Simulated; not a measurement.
**P_Al (0) in a 64-atom cell of AlP (F-43m)**

How does the lattice of AlP (F-43m) respond to P_Al at charge 0, and which states lie at the filling edge? The model is a cell of 64 host atoms with 1 Al taken out and 1 P put in.

Main program and level: unnamed code; plane-wave PAW DFT, LDA; relaxation and single points of a defect supercell.

### 1. Starting point

The cell holds 64 atoms: 31 Al and 33 P. Cell: a = 10.868 Å, b = 10.868 Å, c = 10.868 Å, α = 90.0°, β = 90.0°, γ = 90.0°. It derives from AlP (space group F-43m). Nearest the centre at fractional (0.500, 0.500, 0.500): P57 at 0.00 Å, P8 at 2.35 Å, P46 at 2.35 Å, P31 at 2.35 Å, P53 at 2.35 Å, Al58 at 3.84 Å, Al60 at 3.84 Å, Al59 at 3.84 Å.

Coordinates:

```xyz
64
Lattice="10.8676 0.0000 0.0000 0.0000 0.0000 -10.8676 0.0000 10.8676 0.0000" Properties=species:S:1:pos:R:3 pbc="T T T"
Al    0.0000    0.0000    0.0000
Al    0.0000    2.7169   -2.7169
Al    2.7169    2.7169    0.0000
Al    2.7169    0.0000   -2.7169
P     1.3585    4.0754   -1.3585
P     1.3585    1.3585   -4.0754
P     4.0754    1.3585   -1.3585
P     4.0754    4.0754   -4.0754
Al    0.0000    5.4338    0.0000
Al    0.0000    8.1507   -2.7169
Al    2.7169    8.1507    0.0000
Al    2.7169    5.4338   -2.7169
P     1.3585    9.5092   -1.3585
P     1.3585    6.7923   -4.0754
P     4.0754    6.7923   -1.3585
P     4.0754    9.5092   -4.0754
Al    0.0000    0.0000   -5.4338
Al    0.0000    2.7169   -8.1507
Al    2.7169    2.7169   -5.4338
Al    2.7169    0.0000   -8.1507
P     1.3585    4.0754   -6.7923
P     1.3585    1.3585   -9.5092
P     4.0754    1.3585   -6.7923
P     4.0754    4.0754   -9.5092
Al    0.0000    5.4338   -5.4338
Al    0.0000    8.1507   -8.1507
Al    2.7169    8.1507   -5.4338
Al    2.7169    5.4338   -8.1507
P     1.3585    9.5092   -6.7923
P     1.3585    6.7923   -9.5092
P     4.0754    6.7923   -6.7923
P     4.0754    9.5092   -9.5092
Al    5.4338    0.0000    0.0000
Al    5.4338    2.7169   -2.7169
Al    8.1507    2.7169    0.0000
Al    8.1507    0.0000   -2.7169
P     6.7923    4.0754   -1.3585
P     6.7923    1.3585   -4.0754
P     9.5092    1.3585   -1.3585
P     9.5092    4.0754   -4.0754
Al    5.4338    5.4338    0.0000
Al    5.4338    8.1507   -2.7169
Al    8.1507    8.1507    0.0000
Al    8.1507    5.4338   -2.7169
P     6.7923    9.5092   -1.3585
P     6.7923    6.7923   -4.0754
P     9.5092    6.7923   -1.3585
P     9.5092    9.5092   -4.0754
Al    5.4338    0.0000   -5.4338
Al    5.4338    2.7169   -8.1507
Al    8.1507    2.7169   -5.4338
Al    8.1507    0.0000   -8.1507
P     6.7923    4.0754   -6.7923
P     6.7923    1.3585   -9.5092
P     9.5092    1.3585   -6.7923
P     9.5092    4.0754   -9.5092
P     5.4338    5.4338   -5.4338
Al    5.4338    8.1507   -8.1507
Al    8.1507    8.1507   -5.4338
Al    8.1507    5.4338   -8.1507
P     6.7923    9.5092   -6.7923
P     6.7923    6.7923   -9.5092
P     9.5092    6.7923   -6.7923
P     9.5092    9.5092   -9.5092
```

Screening for the image-charge correction: ε∞ = 8.31, ε0 = 10.54, computed on the host (DFPT, PBEsol, on the r2SCAN cell), and a cell off the functional's own equilibrium shifts the ionic part.

The cell's shortest repeat is 10.9 Å.

### 2. Relaxing the atoms, LDA

Each atom starts 0.05 Å or so off its site in a random direction: a symmetric start keeps its symmetry, and would miss off-centre moves and Jahn–Teller distortions. Forces are taken at the zone centre alone.

The input, q0.relax_smeared/input.yaml:

```yaml
crystal:
  lattice:
    - [5.43381788, 0.0, 0.0]
    - [0.0, 0.0, -5.43381788]
    - [0.0, 5.43381788, 0.0]
  atoms:
    - { symbol: Al, position: [0.0, 0.0, 0.0] }
    - { symbol: Al, position: [0.0, 0.5, 0.5] }
    - { symbol: Al, position: [0.5, 0.0, 0.5] }
    - { symbol: Al, position: [0.5, 0.5, 0.0] }
    - { symbol: P, position: [0.25, 0.25, 0.75] }
    - { symbol: P, position: [0.25, 0.75, 0.25] }
    - { symbol: P, position: [0.75, 0.25, 0.25] }
    - { symbol: P, position: [0.75, 0.75, 0.75] }
  supercell: [2, 2, 2]
  defects: [{ substitution: { at: 56, symbol: P } }]
basis:
  ecutwfc: 420
  xc_grid: 2
hamiltonian:
  xc: lda
kpoints:
  mp_grid: { grid: [1, 1, 1] }
scf:
  occupations: { method: fermi_dirac, width: 0.01 }
  max_iter: 60
output:
  forces: true
  charged_corrections: { epsilon: 8.31, static_epsilon: 10.54 }
relax:
  f_tol: 0.01
  max_steps: 80
  random_displacement: { amplitude: 0.05, seed: 7519 }
checkpoint:
  write: "../q0.relax_smeared.run"
  compress: false
  write_wavefunctions: true
  write_every: 100000
```

The run is started by

```bash
> dft run input.yaml --threads 4 --pin off --max-ram 9420MiB --backend cpu --events-out ev --progress --plain --runs-dir out
```

Numbers of over 12 decimals in the logs are rounded to 6 here.

What it wrote:

```text
[... repeated set-up lines and file paths are left out, and long positions are rounded to six places ...]
Engine: dft, aarch64-unknown-linux-gnu
Pseudopotentials: kind: paw
Pseudopotential: Al, paw, valence charge 3, recommended cutoff 420 eV (normal), Al.paw
Pseudopotential: P, paw, valence charge 5, recommended cutoff 420 eV (normal), P.paw
Functional definition: SPW92
  exchange = slater_x
  correlation = pw_c
Crystal: 64 atoms, lattice volume = 1283.528 Å³
Basis set: ecut = 420 eV, 25173 PW (Γ), exchange–correlation on 150×150×150 points (8 copies of the dense FFT grid, shifted against one another)
Bands: 193, of which v1, the nominal top of the filled ones, is band 129 counted from 1 (128 counted from 0)
Symmetry: 1 space group operations
k-points: 1
Non-local potential: Al, projectors of the file, l = 0: 2, l = 1: 2, l = 2: 1
Non-local potential: P, projectors of the file, l = 0: 2, l = 1: 2, l = 2: 2
PAW form: soft (Blöchl's): semilocal exchange-correlation on the pseudo side does not see the compensation charge
PAW frozen core: Al, regenerated for the run's functional, and the local potential with it (the file was generated under x = pbe(κ = 0.804, μ = 0.219515), c = pbe(β = 0.066725))
PAW frozen core: P, regenerated for the run's functional, and the local potential with it (the file was generated under x = pbe(κ = 0.804, μ = 0.219515), c = pbe(β = 0.066725))
PAW one-centre angular grid: Al, 110 points (default); XC on 64 Gauss nodes
PAW one-centre angular grid: P, 110 points (default); XC on 64 Gauss nodes
Initial density: superposition of atomic densities (neutral atoms: chi_scale 0, normalization atom), corrected by the library's trained network
Initial wavefunctions: pseudopotential atomic-orbital guess
Functional: x = slater, c = lda
SCF iter   1: F=—  HF=-39887.616469 eV  |F-HF|=—  |Δ(HF+E_count)|=         —  Δρ=3.83e-3  dr2=2.02e-1  ethr=1.77e-3  ⟨swp⟩=8.0  Hψ=1042  notcnv=0  defer=40
preconditioner: auto → Resta (q_TF=auto, 2.088 Å⁻¹)  ε∞=4.9  [insulator: Δε(μ)=0.538 eV  Ē_g=8.466 eV  σ=0.010 eV  W_gap=1.00  n_scr=202 (ndim 8)  ℏωp=16.6 eV  f_vac=0.000  D(μ)=0.00/eV (n_scr^D=0)  ε∞_Penn≈4.9]
SCF iter   2: F=—  HF=-39887.559521 eV  |F-HF|=—  |Δ(HF+E_count)|=   5.69e-2  Δρ=2.08e-3  dr2=5.49e-2  ethr=7.84e-5  ⟨swp⟩=3.0  Hψ=312  notcnv=0  defer=55
SCF iter   3: F=—  HF=-39887.541893 eV  |F-HF|=—  |Δ(HF+E_count)|=   1.76e-2  Δρ=2.65e-4  dr2=1.36e-3  ethr=2.13e-5  ⟨swp⟩=3.0  Hψ=277  notcnv=0  defer=55
SCF iter   4: F=—  HF=-39887.540919 eV  |F-HF|=—  |Δ(HF+E_count)|=   9.74e-4  Δρ=6.94e-5  dr2=1.19e-4  ethr=5.28e-7  ⟨swp⟩=2.0  Hψ=330  notcnv=0  defer=55
SCF iter   5: F=—  HF=-39887.540904 eV  |F-HF|=—  |Δ(HF+E_count)|=   1.51e-5  Δρ=2.09e-5  dr2=1.29e-5  ethr=4.63e-8  ⟨swp⟩=2.0  Hψ=267  notcnv=0  defer=55
SCF iter   6: F=—  HF=-39887.540903 eV  |F-HF|=—  |Δ(HF+E_count)|=   1.35e-6  Δρ=8.79e-6  dr2=2.98e-6  ethr=9.69e-10  ⟨swp⟩=6.0  Hψ=658  notcnv=0
SCF iter   7: F=-39887.540902 eV  HF=-39887.540902 eV  |F-HF|=1.16e-7  |Δ(HF+E_count)|=   4.94e-7  Δρ=2.13e-6  dr2=1.66e-7  ethr=9.69e-10  ⟨swp⟩=5.0  Hψ=553  notcnv=0
SCF 1 converged in 7 iterations: F = -39887.540902 eV  dr2 = 1.66e-7
  greatest PAW one-centre occupation: 0.858 electrons in one spin orbital (limit 2), on the P atom at site 56 (counted from 0), in its partial waves of l = 0
relax step   1: F+E_penalty+E_count = -39887.54090235 eV  Δ(F+E_penalty+E_count) = +0.000e0 eV  max|allowed force component| = 9.881e-1 eV/Å  Δτ_max = 0.0000 Å  (7 SCF iters, dr2 threshold 2.50e-6 eV, accepted)
[... the SCF cycles and remarks between the steps are left out from here to the last step ...]
relax step   2: F+E_penalty+E_count = -39888.28485924 eV  Δ(F+E_penalty+E_count) = -7.440e-1 eV  max|allowed force component| = 3.538e-1 eV/Å  Δτ_max = 0.0523 Å  (5 SCF iters, dr2 threshold 6.10e-5 eV, accepted)
relax step   3: F+E_penalty+E_count = -39888.38451306 eV  Δ(F+E_penalty+E_count) = -9.965e-2 eV  max|allowed force component| = 8.925e-3 eV/Å  Δτ_max = 0.0307 Å  (5 SCF iters, dr2 threshold 7.82e-6 eV, accepted)
iter 1 solved again at ethr=1.49e-9 eV; its pass at ethr=3.10e-3 eV (dr2=3.86e-6 eV) is discarded
SCF iter   1: F=—  HF=-39888.384515 eV  |F-HF|=—  |Δ(HF+E_count)|=         —  Δρ=1.17e-5  dr2=3.86e-6  ethr=1.49e-9  ⟨swp⟩=1.0  Hψ=536  notcnv=0  defer=55
SCF iter   2: F=—  HF=-39888.384515 eV  |F-HF|=—  |Δ(HF+E_count)|=   4.99e-7  Δρ=5.78e-6  dr2=6.29e-7  ethr=1.49e-9  ⟨swp⟩=2.0  Hψ=210  notcnv=0  defer=55
SCF iter   3: F=—  HF=-39888.384515 eV  |F-HF|=—  |Δ(HF+E_count)|=   6.47e-9  Δρ=2.41e-6  dr2=1.21e-7  ethr=2.44e-10  ⟨swp⟩=3.0  Hψ=257  notcnv=0  defer=55
SCF iter   4: F=-39888.384515 eV  HF=-39888.384515 eV  |F-HF|=1.15e-9  |Δ(HF+E_count)|=   7.31e-9  Δρ=4.27e-7  dr2=4.90e-9  ethr=3.88e-11  ⟨swp⟩=4.0  Hψ=529  notcnv=0
SCF 4 converged in 4 iterations: F = -39888.384515 eV  dr2 = 4.90e-9
relax step   4: F+E_penalty+E_count = -39888.38451492 eV  Δ(F+E_penalty+E_count) = -1.856e-6 eV  max|allowed force component| = 8.815e-3 eV/Å  Δτ_max = 0.0000 Å  (4 SCF iters, accepted)
NSCF: frozen V_eff on 1 k-points
the band table was solved once a step of the walk had ended and its energy, with any forces and stress, was formed, with the checks that follow a solve (1243 applications of the Hamiltonian). They found nothing against the state; [...]
SCF converged after 4 iterations
Free energy (F): -39888.384515 eV
Harris-Foulkes:  -39888.384515 eV  (|F-HF|=1.15e-9)
Internal energy: -39888.384515 eV  (E = F + TS)
E sigma→0 (E₀):  -39888.384515 eV
Fermi energy:    6.158138 eV
--- Per-component energies (eV) ---
  E_band       = 139.154667
  E_kinetic    = 3082.471286
  E_local      = -2753.396471  (includes V_loc(G=0)·N_el)
  E_nonlocal   = 1518.287275
  E_hartree    = 815.235336
  E_xc         = -3252.494551
  E_vxc        = -2934.845613  (∫ρ·V_xc dr)
  E_paw        = -31571.620108  (= ΣΔE_a)
  E_vpaw       = -403.832459  (= ΣTr[D̂ρ^β])
  E_aug_tail   = -0.000013  (compensation charges beyond the density's cutoff)
  E_ewald      = -7732.467080
  E_core_change = 5.599812  (= ΣΔE_core)
  E_smearing   = -0.000000  (= −TS)
  E_closure    = 0.000000  (closes the sum)
  Σ components = -39888.384515   (vs F -39888.384515, Δ=0.00e0)
--- Forces (eV/Å), atoms counted from 1 ---
  atom   1  Al    -0.00082284     0.00098820    -0.00000964
  atom   2  Al    -0.00280725     0.00021859     0.00015884
  [... 5 atoms left out ...]
  atom   8  P      0.00355092     0.00607729    -0.00116110
  [... 3 atoms left out ...]
  atom  12  Al    -0.00200626     0.00102472    -0.00275177
  [... 6 atoms left out ...]
  atom  19  Al    -0.00247455    -0.00483115    -0.00073841
  [... 7 atoms left out ...]
  atom  27  Al     0.00124160     0.00491034     0.00121431
  [... 3 atoms left out ...]
  atom  31  P     -0.00097711     0.00203550     0.00003386
  [... 10 atoms left out ...]
  atom  42  Al    -0.00593856     0.00201977     0.00148362
  [... 1 atom left out ...]
  atom  44  Al     0.00100110     0.00238263     0.00138951
  [... 1 atom left out ...]
  atom  46  P      0.00244875     0.00872841     0.00709186
  [... 6 atoms left out ...]
  atom  53  P     -0.00278765     0.00425679    -0.00460230
  [... 3 atoms left out ...]
  atom  57  P      0.00113732    -0.00704455    -0.00235425
  [... 7 atoms left out ...]
  max |Σ_I F_I| component: 2.00e-5 eV/Å
--- Band table (eV) ---
  k-point 0: bands = ["-7.2145", "-6.3239", "-5.6683", "-5.6676", [... 185 left out ...] "10.9647", "10.9662", "10.9677", "11.0120"]
--- Relaxed structure (4 steps of the walk, 4 accepted, 0 SCFs on fresh bases) ---
  F+E_penalty+E_count = -39888.38451492 eV   max|allowed force component| = 8.815e-3 eV/Å
  atoms:
    - { symbol: Al, position: [-4.304323107750776e-5, 0.000367, 0.000844] }
    - { symbol: Al, position: [0.000626, 0.250408, 0.250930] }
    [... 5 atoms left out ...]
    - { symbol: P, position: [0.373978, 0.374208, 0.374728] }
    [... 3 atoms left out ...]
    - { symbol: Al, position: [0.250060, 0.250362, 0.501568] }
    [... 6 atoms left out ...]
    - { symbol: Al, position: [0.250117, 0.501106, 0.250987] }
    [... 7 atoms left out ...]
    - { symbol: Al, position: [0.250066, 0.499697, 0.750722] }
    [... 3 atoms left out ...]
    - { symbol: P, position: [0.374082, 0.626405, 0.626810] }
    [... 10 atoms left out ...]
    - { symbol: Al, position: [0.499410, 0.250641, 0.750699] }
    [... 1 atom left out ...]
    - { symbol: Al, position: [0.749884, 0.250554, 0.500080] }
    [... 1 atom left out ...]
    - { symbol: P, position: [0.625959, 0.374798, 0.626590] }
    [... 6 atoms left out ...]
    - { symbol: P, position: [0.625763, 0.626026, 0.375269] }
    [... 3 atoms left out ...]
    - { symbol: P, position: [0.499791, 0.500274, 0.500922] }
    [... 7 atoms left out ...]
```

The job ended after 23 s (4 threads of Arm Neoverse V1, shared host; peak memory 0.99 GiB).

Step by step:

```tsv
step	energy less that of the first step (eV)	largest force component (eV/Å)
1	0.0000	0.9881
2	-0.7440	0.3538
3	-0.8436	0.0089
4	-0.8436	0.0088
```

The atoms that moved most (Å, from the sites as typed, ahead of the random displacement, the mean shift of all atoms taken out):

```tsv
atom	dx	dy	dz	length
P8	-0.011	-0.013	0.013	0.021
P31	-0.010	0.010	-0.011	0.018
P46	0.011	0.007	0.006	0.014
P56	-0.009	0.003	0.010	0.013
P53	0.009	-0.007	-0.007	0.013
P54	-0.002	0.009	0.008	0.012
Al60	-0.003	0.011	0.002	0.012
P47	-0.008	-0.001	-0.008	0.012
```

The largest force component ends at 0.0088 eV/Å, within the tolerance of 0.01 eV/Å. The energy fell by 0.84 eV, counted from the randomly displaced start.

Neighbours of P57 at the end:

```tsv
atom	distance (Å)
P46	2.367
P53	2.368
P31	2.370
P8	2.372
Al42	3.838
Al27	3.839
Al19	3.839
Al50	3.839
Al12	3.840
Al28	3.840
Al60	3.841
Al44	3.841
Al51	3.841
Al34	3.841
Al58	3.842
Al59	3.844
```

(Part 1 of 2 ends here.)

[Logs are printed without paths, hosts, clocks, repeated set-up lines and the standing remarks that a program may print on its own settings, such as how far it seeks lower states.]

[Hosts, paths, dates, database ids (printed as entryN), source tags and the programs' standing remarks are cut or masked in the printed files.]

[A defect's name tells the site on which it was built; relaxed atoms can leave that site.]

[For some hosts the program warned that the k-mesh of the response run may be too coarse for force constants and the static dielectric constant; such warnings are not shown here.]
